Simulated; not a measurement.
## SrHfO3 (Pm-3m): the dielectric response by several routes

Wanted: ε∞ of SrHfO3 (Pm-3m) from perturbation theory, a sum over states and the RPA step of G0W0, with cost.

Method: linear response on LDA, plane waves, PAW.

### Step 1. Starting point

It takes space group Pm-3m (No. 221, cubic). The conventional cell has a = 4.114 Å, b = 4.114 Å, c = 4.114 Å, α = 90.00°, β = 90.00°, γ = 90.00°. Nearest to Sr lie 12 O at 2.91 Å. Nearest to Hf lie 6 O at 2.06 Å. Nearest to O lie 2 Hf at 2.06 Å and 4 Sr at 2.91 Å. Farther neighbours and most contacts between anions are not listed.

The cell and positions come from the Crystallography Open Database and are kept as given unless a step says otherwise. Spin-orbit coupling is left out unless a step names it. The default PAW set here is soft_1. Its files were made with PBE; for other functionals the partial waves and projectors stay those of PBE.

### Step 2. Response to a homogeneous field

The response to a uniform field gives ε∞, a yardstick for the screening that GW builds on its mesh.

This step: dielectric response by perturbation theory, LDA, plane waves, PAW.

The input, input.yaml:

```yaml
crystal:
  lattice:
    - [4.1138, 0.0, 0.0]
    - [0.0, 4.1138, 0.0]
    - [0.0, 0.0, 4.1138]
  atoms:
    - { symbol: Sr, position: [0.5, 0.5, 0.5] }
    - { symbol: Hf, position: [0.0, 0.0, 0.0] }
    - { symbol: O, position: [0.5, 0.0, 0.0] }
    - { symbol: O, position: [0.0, 0.5, 0.0] }
    - { symbol: O, position: [0.0, 0.0, 0.5] }
kpoints:
  mp_grid: { grid: [6, 6, 6] }
hamiltonian:
  xc: lda
  pseudopotentials: { kind: paw, paw: { folder: "./paw" } }
scf:
  occupations: { method: fixed }
dielectric: {}
```

On the command line:

```sh
$ dft run input.yaml --threads 3 --pin off --max-ram 92160MiB --backend cuda --events-out ev --progress --plain --runs-dir out --devices 1 --max-vram 13GiB
```

Numbers of over 12 decimals in the logs are rounded to 6 here.

What it wrote:

```text
Warning: <dir> the record states the generating functional pbe (its physics header spells it `PBE`), which answers neither for hamiltonian.xc's functional nor for the lda family's — results may be inconsistent (PPs are generated against a specific XC)
Warning: <dir> the record states the generating functional pbe (its physics header spells it `PBE`), which answers neither for hamiltonian.xc's functional nor for the lda family's — results may be inconsistent (PPs are generated against a specific XC)
Warning: <dir> the record states the generating functional pbe (its physics header spells it `PBE`), which answers neither for hamiltonian.xc's functional nor for the lda family's — results may be inconsistent (PPs are generated against a specific XC)
GPUs: using 1 of 1 available (devices: 1).
Engine: dft, x86_64-unknown-linux-gnu
Pseudopotentials: kind: paw
Pseudopotential: Sr, paw, valence charge 10, recommended cutoff 420 eV (normal), <dir>
Pseudopotential: Hf, paw, valence charge 26, recommended cutoff 420 eV (normal), <dir>
Pseudopotential: O, paw, valence charge 6, recommended cutoff 420 eV (normal), <dir>
Functional definition: SPW92
  exchange = slater_x
  correlation = pw_c
device memory: the entry about to start is reckoned to put 1.6 GiB on a device that reports 64.6 GiB free (of which the cap on the GPU budget leaves the run 13.0 GiB)
GPU FFT provider: cuFFT
GPU libraries: cuBLAS 13.8.2, cuFFT 12.4.0, cuSOLVER 12.3.4
Crystal: 5 atoms, lattice volume = 69.619 Å³
Basis set: ecut = 420 eV, 1357 PW (Γ), exchange–correlation on 60×60×60 points (8 copies of the dense FFT grid, shifted against one another)
Bands: 33, of which v1, the nominal top of the filled ones, is band 27 counted from 1 (26 counted from 0)
Symmetry: 48 space group operations
k-points: 40 of 216 (irreducible under 8 space group operations, time reversal used)
Non-local potential: Sr, projectors of the file, l = 0: 3, l = 1: 2, l = 2: 2
Non-local potential: Hf, projectors of the file, l = 0: 3, l = 1: 2, l = 2: 2, l = 3: 3
Non-local potential: O, projectors of the file, l = 0: 2, l = 1: 2, l = 2: 1
PAW form: soft (Blöchl's): semilocal exchange-correlation on the pseudo side does not see the compensation charge
PAW frozen core: Sr, regenerated for the run's functional, and the local potential with it (the file was generated under x = pbe(κ = 0.804, μ = 0.219515), c = pbe(β = 0.066725))
PAW frozen core: Hf, regenerated for the run's functional, and the local potential with it (the file was generated under x = pbe(κ = 0.804, μ = 0.219515), c = pbe(β = 0.066725))
PAW frozen core: O, regenerated for the run's functional, and the local potential with it (the file was generated under x = pbe(κ = 0.804, μ = 0.219515), c = pbe(β = 0.066725))
PAW one-centre angular grid: Sr, 110 points (default); XC on 64 Gauss nodes
PAW one-centre angular grid: Hf, 590 points (default); XC on 64 Gauss nodes
PAW one-centre angular grid: O, 110 points (default); XC on 64 Gauss nodes
Initial density: superposition of atomic densities (chi_scale 0.1, normalization cell, long waves kept (reshape's long-wave potential 0.00 eV rms))
Initial wavefunctions: pseudopotential atomic-orbital guess
GPU buffer pool allocated for 27000 grid points (all kernels)
GPU transforms: local potential and band sums: pruned to the plane-wave sphere, on 27×27×27
Functional: x = slater, c = lda
SCF iter   1: F=—  HF=-20598.534454 eV  |F-HF|=—  |Δ(HF+E_count)|=         —  Δρ=9.27e-2  dr2=4.99e0  ethr=3.10e-3  ⟨swp⟩=5.1  Hψ=5026  notcnv=0  defer=123
preconditioner: auto → Resta (q_TF=auto, 2.615 Å⁻¹)  ε∞=4.7  [insulator: Δε(μ)=2.129 eV  Ē_g=15.428 eV  n_scr=18 (ndim 8)  ℏωp=29.5 eV  f_vac=0.000  ε∞_Penn≈4.7]
SCF iter   2: F=—  HF=-20597.370853 eV  |F-HF|=—  |Δ(HF+E_count)|=    1.16e0  Δρ=3.43e-2  dr2=7.21e-1  ethr=3.10e-3  ⟨swp⟩=2.9  Hψ=2993  notcnv=0  defer=103
SCF iter   3: F=—  HF=-20597.175681 eV  |F-HF|=—  |Δ(HF+E_count)|=   1.95e-1  Δρ=1.85e-2  dr2=2.11e-1  ethr=1.34e-3  ⟨swp⟩=2.0  Hψ=2070  notcnv=0  defer=138
SCF iter   4: F=—  HF=-20597.128331 eV  |F-HF|=—  |Δ(HF+E_count)|=   4.74e-2  Δρ=5.78e-3  dr2=1.22e-2  ethr=3.91e-4  ⟨swp⟩=3.2  Hψ=2534  notcnv=0  defer=148
SCF iter   5: F=—  HF=-20597.132180 eV  |F-HF|=—  |Δ(HF+E_count)|=   3.85e-3  Δρ=2.17e-3  dr2=2.82e-3  ethr=2.25e-5  ⟨swp⟩=2.1  Hψ=2401  notcnv=0  defer=153
SCF iter   6: F=—  HF=-20597.131401 eV  |F-HF|=—  |Δ(HF+E_count)|=   7.79e-4  Δρ=4.35e-4  dr2=1.31e-4  ethr=5.21e-6  ⟨swp⟩=2.0  Hψ=2430  notcnv=0  defer=151
SCF iter   7: F=—  HF=-20597.131447 eV  |F-HF|=—  |Δ(HF+E_count)|=   4.62e-5  Δρ=1.47e-4  dr2=1.41e-5  ethr=2.43e-7  ⟨swp⟩=2.1  Hψ=2385  notcnv=0  defer=130
SCF iter   8: F=—  HF=-20597.131455 eV  |F-HF|=—  |Δ(HF+E_count)|=   7.50e-6  Δρ=4.12e-5  dr2=1.30e-6  ethr=2.61e-8  ⟨swp⟩=2.0  Hψ=2167  notcnv=0  defer=100
SCF iter   9: F=—  HF=-20597.131632 eV  |F-HF|=—  |Δ(HF+E_count)|=   1.78e-4  Δρ=9.08e-6  dr2=6.51e-8  ethr=2.40e-9  ⟨swp⟩=3.1  Hψ=2360  notcnv=0  defer=84
SCF iter  10: F=—  HF=-20597.131632 eV  |F-HF|=—  |Δ(HF+E_count)|=   1.08e-8  Δρ=9.51e-7  dr2=6.14e-10  ethr=1.20e-10  ⟨swp⟩=2.0  Hψ=2031  notcnv=0  defer=84
SCF iter  11: F=—  HF=-20597.131632 eV  |F-HF|=—  |Δ(HF+E_count)|=  1.46e-11  Δρ=5.61e-7  dr2=1.69e-10  ethr=1.00e-12  ⟨swp⟩=11.7  Hψ=6303  notcnv=0
SCF iter  12: F=-20597.131632 eV  HF=-20597.131632 eV  |F-HF|=1.46e-11  |Δ(HF+E_count)|=  5.17e-10  Δρ=1.05e-7  dr2=8.37e-12  ethr=1.00e-12  ⟨swp⟩=3.0  Hψ=3079  notcnv=0
SCF 1 converged in 12 iterations: F = -20597.131632 eV  dr2 = 8.37e-12
  greatest PAW one-centre occupation: 0.998 electrons in one spin orbital (limit 2), on the Hf atom at site 1 (counted from 0), in its partial waves of l = 3
the response reads at least the filled bands of the reference SCF and the lowest empty band at each k-point, and that SCF's band table does not vouch for those bands. The notice of the band table in this run's record says why
device memory: the entry about to start is reckoned to put 0.1 GiB on a device that reports 69.0 GiB free (of which the cap on the GPU budget leaves the run 13.0 GiB)
device memory: the entry about to start is reckoned to put 1.0 GiB on a device that reports 69.0 GiB free (of which the cap on the GPU budget leaves the run 13.0 GiB)
DFPT response loops at Γ: preconditioner auto → none (the input reference at scf.mixing.eps_inf says where Resta's filter doesn't serve); β = 0.50; Broyden in place of MSR1
── the response to a field inside a basis, on 6×6×6 k-points: an SCF that follows is theirs, and a resumed run solves both again ──
device memory: the entry about to start is reckoned to put 0.2 GiB on a device that reports 73.1 GiB free (of which the cap on the GPU budget leaves the run 13.0 GiB)
GPU FFT provider: cuFFT
GPU libraries: cuBLAS 13.8.2, cuFFT 12.4.0, cuSOLVER 12.3.4
Bands: 28, of which v1, the nominal top of the filled ones, is band 27 counted from 1 (26 counted from 0)
k-points: 10 of 216
Initial density: handed on by an earlier stage of this run
Initial wavefunctions: pseudopotential atomic-orbital guess (no wavefunctions were taken with the density)
GPU buffer pool allocated for 27000 grid points (all kernels)
GPU transforms: band sums: pruned to the plane-wave sphere, on 27×27×27
Eigensolver: Dense (10 Hₖ)
SCF iter   1: F=—  HF=-20597.123930 eV  |F-HF|=—  |Δ(HF+E_count)|=         —  Δρ=4.80e-4  dr2=2.71e-5  ethr=1.00e-1
preconditioner: auto → Resta (q_TF=auto, 2.615 Å⁻¹)  ε∞=4.9  [insulator: Δε(μ)=4.060 eV  Ē_g=15.863 eV  n_scr=18 (ndim 8)  ℏωp=31.5 eV  f_vac=0.013  ε∞_Penn≈4.9]
SCF iter   2: F=—  HF=-20597.123918 eV  |F-HF|=—  |Δ(HF+E_count)|=   1.20e-5  Δρ=2.30e-4  dr2=1.33e-5  ethr=5.01e-8
SCF iter   3: F=—  HF=-20597.123916 eV  |F-HF|=—  |Δ(HF+E_count)|=   2.70e-6  Δρ=1.12e-4  dr2=1.62e-6  ethr=2.47e-8
SCF iter   4: F=—  HF=-20597.123915 eV  |F-HF|=—  |Δ(HF+E_count)|=   6.90e-7  Δρ=8.36e-6  dr2=2.72e-8  ethr=3.01e-9
SCF iter   5: F=-20597.123915 eV  HF=-20597.123915 eV  |F-HF|=2.39e-9  |Δ(HF+E_count)|=   8.71e-9  Δρ=3.58e-6  dr2=7.14e-9  ethr=5.04e-11
SCF 1 converged in 5 iterations: F = -20597.123915 eV  dr2 = 7.14e-9
device memory: the entry about to start is reckoned to put 0.1 GiB on a device that reports 72.8 GiB free (of which the cap on the GPU budget leaves the run 12.9 GiB)
device memory: the entry about to start is reckoned to put 1.2 GiB on a device that reports 72.8 GiB free (of which the cap on the GPU budget leaves the run 12.9 GiB)
DFPT response loops at Γ: mixed as the last ones told, above
SCF converged after 12 iterations
Free energy (F): -20597.131632 eV
Harris-Foulkes:  -20597.131632 eV  (|F-HF|=1.46e-11)
Internal energy: -20597.131632 eV  (E = F + TS)
E sigma→0 (E₀):  -20597.131632 eV
Fermi energy:    10.022181 eV
--- Per-component energies (eV) ---
  E_band       = -169.211102
  E_kinetic    = 1142.379009
  E_local      = -9547.511840  (includes V_loc(G=0)·N_el)
  E_nonlocal   = 479.067034
  E_hartree    = 4346.918130
  E_xc         = -650.146764
  E_vxc        = -683.401001  (∫ρ·V_xc dr)
  E_paw        = -10506.953992  (= ΣΔE_a)
  E_vpaw       = -253.582966  (= ΣTr[D̂ρ^β])
  E_aug_tail   = 0.002472  (compensation charges beyond the density's cutoff)
  E_ewald      = -5863.927668
  E_core_change = 3.041987  (= ΣΔE_core)
  E_smearing   = -0.000000  (= −TS)
  E_closure    = -0.000000  (closes the sum)
  Σ components = -20597.131632   (vs F -20597.131632, Δ=0.00e0)
--- Band table (eV; the first three rows and the last of 40) ---
  k-point 0: bands = [... 23 lower, 9.0477, 9.8337, 9.8337, 9.8337, 13.6668, 13.6668, 13.6668, 14.4990, ... 2 higher]
  k-point 1: bands = [... 23 lower, 8.8565, 9.0203, 9.7493, 9.7493, 13.7836, 14.3248, 14.3248, 15.0715, ... 2 higher]
  k-point 2: bands = [... 23 lower, 8.2718, 8.5214, 9.6587, 9.6587, 14.0597, 15.6770, 15.6770, 15.9626, ... 2 higher]
  k-point 39: bands = [... 23 lower, 6.5001, 10.0222, 10.0222, 10.0222, 16.1876, 16.1876, 16.1876, 18.1546, ... 2 higher]
--- Dielectric response (ions clamped): 3 representative field directions + reference, inside a basis on a mesh of 216 k-points (Σ response iterations 18) ---
  ε∞ (high-frequency dielectric tensor):
        4.480186     0.000000     0.000000
        0.000000     4.480186     0.000000
        0.000000     0.000000     4.480186
  Born effective charges Z* (e; rows j = field, columns β = displacement):
    site 0:
         2.57948    0.00000   -0.00000
         0.00000    2.57948    0.00000
         0.00000    0.00000    2.57948
    site 1:
         5.78399   -0.00000   -0.00000
         0.00000    5.78399    0.00000
         0.00000    0.00000    5.78399
    site 2:
        -4.63929   -0.00000   -0.00000
         0.00000   -1.86209    0.00000
         0.00000    0.00000   -1.86209
    site 3:
        -1.86209    0.00000    0.00000
         0.00000   -4.63929    0.00000
         0.00000    0.00000   -1.86209
    site 4:
        -1.86209    0.00000    0.00000
        -0.00000   -1.86209    0.00000
        -0.00000    0.00000   -4.63929
  Z* charge neutrality: 8.642e-3 e pre-enforcement
  solved inside a basis spanned on kpoints, on 6×6×6 k-points, its susceptibility summed on 10×10×10: ε∞ is read to err by 1.3e-2, Z* by 3.0e-2 e (field_mesh: kpoints solves on kpoints); Z* is corrected for what the basis lacks
```

Elapsed: 38 s, on 1 × NVIDIA H100 80GB HBM3 (shared by 6 runs) with 3 threads of AMD EPYC 7R13 (Zen 3), shared host; peak memory 1.3 GiB.

In the SCF lines HF is the Harris–Foulkes energy and dr2 the Hartree energy of the density residual, in eV; the loop may stop once dr2 is under the threshold and the program's other checks hold. Hψ counts applications of the Hamiltonian.

This step gave:

| Item | Value |
| --- | --- |
| stated error of ε∞ | 0.013 |

One over ε∞ averages 0.22, near the quarter of exact exchange in PBE0.

High-frequency dielectric tensor:

```
4.48 0.00 0.00
0.00 4.48 0.00
0.00 0.00 4.48
```

Born effective charge (e), principal values of the symmetric part by kind of site:

| atom | atoms with these values | low | middle | high | mean |
| --- | --- | --- | --- | --- | --- |
| Sr1 | 1 | 2.58 | 2.58 | 2.58 | 2.58 |
| Hf2 | 1 | 5.78 | 5.78 | 5.78 | 5.78 |
| O3 | 3 | -4.64 | -1.86 | -1.86 | -2.79 |

In full for Sr1:

```
2.58 0.00 0.00
0.00 2.58 0.00
0.00 0.00 2.58
```

### Step 3. Independent-particle spectrum

The independent-particle spectrum shows where the oscillator strength lies, before excitons and local fields.

This step: independent-particle optics on LDA, plane waves, PAW.

input.yaml: that of step 2 with these lines changed.

```diff
@@ -18,2 +18,4 @@
   occupations: { method: fixed }
-dielectric: {}
+  n_extra_bands: 47
+output:
+  optics: { e_range: [0, 25], de: 0.1, sigma: 0.2 }
```

What it wrote:

```text
[...]
GPUs: using 1 of 1 available (devices: 1).
[...]
GPU FFT provider: cuFFT
GPU libraries: cuBLAS 13.8.2, cuFFT 12.4.0, cuSOLVER 12.3.4
Crystal: 5 atoms, lattice volume = 69.619 Å³
Basis set: ecut = 420 eV, 1357 PW (Γ)
Bands: 74, of which v1, the nominal top of the filled ones, is band 27 counted from 1 (26 counted from 0)
Symmetry: 48 space group operations
[...]
k-points: 20 of 216
[...]
GPU buffer pool allocated for 27000 grid points (all kernels)
[...]
SCF iter   1: F=—  HF=-20598.530086 eV  |F-HF|=—  |Δ(HF+E_count)|=         —  Δρ=9.19e-2  dr2=4.90e0  ethr=3.10e-3  ⟨swp⟩=4.2  Hψ=5217  notcnv=0  defer=863
[...]
SCF iter  11: F=-20597.131630 eV  HF=-20597.131630 eV  |F-HF|=7.28e-12  |Δ(HF+E_count)|=  9.09e-11  Δρ=6.93e-8  dr2=2.57e-12  ethr=1.00e-12  ⟨swp⟩=13.2  Hψ=12337  notcnv=0
SCF 1 converged in 11 iterations: F = -20597.131630 eV  dr2 = 2.57e-12
[...]
Optics k sum: 0 of 20 k-points
Optics k sum: 1 of 20 k-points
[...]
Optics k sum: 20 of 20 k-points
[...]
SCF converged after 11 iterations
Free energy (F): -20597.131630 eV
[...]
Internal energy: -20597.131630 eV  (E = F + TS)
E sigma→0 (E₀):  -20597.131630 eV
Fermi energy:    10.022182 eV
[...]
--- Band table (eV; the first three rows and the last of 20) ---
  k-point 0: bands = [... 23 lower, 9.0477, 9.8337, 9.8337, 9.8337, 13.6668, 13.6668, 13.6668, 14.4990, ... 43 higher]
  k-point 1: bands = [... 23 lower, 8.8565, 9.0203, 9.7493, 9.7493, 13.7836, 14.3248, 14.3248, 15.0715, ... 43 higher]
  k-point 2: bands = [... 23 lower, 8.2718, 8.5214, 9.6587, 9.6587, 14.0597, 15.6770, 15.6770, 15.9626, ... 43 higher]
  k-point 19: bands = [... 23 lower, 6.5001, 10.0222, 10.0222, 10.0222, 16.1876, 16.1876, 16.1876, 18.1546, ... 43 higher]
```

Wall time 27 s (1 × NVIDIA H100 80GB HBM3 (shared by 6 runs) with 3 threads); peak memory 1.4 GiB; 31 s of CPU time.

This step gave:

* ε∞ without local fields (xx, yy, zz): 4.685, 4.685, 4.685
* electrons in the f-sum (xx, yy, zz): 32.30, 32.30, 32.30
* bands in the explicit sum (the static value is completed to all bands): 74

The sum gives ε∞ = 4.68 without local fields.

The ε₂, xx=yy=zz has structure finer than the step of the table below, so its rows give means over 1 eV, whole bins alone (the curve runs from 0 to 25 eV). Peaks (eV: height): 6.7: 9.93, 10.7: 5.09, 23.4: 3.23.

Independent particles, no local fields, Gaussian width 0.2 eV. The ε₂, xx=yy=zz by photon energy; means over each step:

| photon energy (eV) | ε₂, xx=yy=zz |
| --- | --- |
| 3 | 7.0e-5 |
| 4 | 0.350 |
| 5 | 2.69 |
| 6 | 5.82 |
| 7 | 7.21 |
| 8 | 3.43 |
| 9 | 2.66 |
| 10 | 4.43 |
| 11 | 4.17 |
| 12 | 2.29 |
| 13 | 1.31 |
| 14 | 1.39 |
| 15 | 1.52 |
| 16 | 1.37 |
| 17 | 1.15 |
| 18 | 1.06 |
| 19 | 1.01 |
| 20 | 1.18 |
| 21 | 2.06 |
| 22 | 2.48 |
| 23 | 2.91 |
| 24 | 1.72 |

(Continued in part 2 of 2.)

[Paths, hosts, dates, memory and timing lines, banners, echoed tables and standing remarks are left out of the program output.]

[Logs are printed without paths, hosts, clocks, repeated set-up lines and the standing remarks that a program may print on its own settings, such as how far it seeks lower states.]

[Runs of the session that timed out or met a known fault of the program may be left out.]

[Cells called generated may have been cut or substituted from an entry of the Crystallography Open Database or the Materials Project.]

[Hosts, paths, dates, database ids (printed as entryN), source tags and the programs' standing remarks are cut or masked in the printed files.]
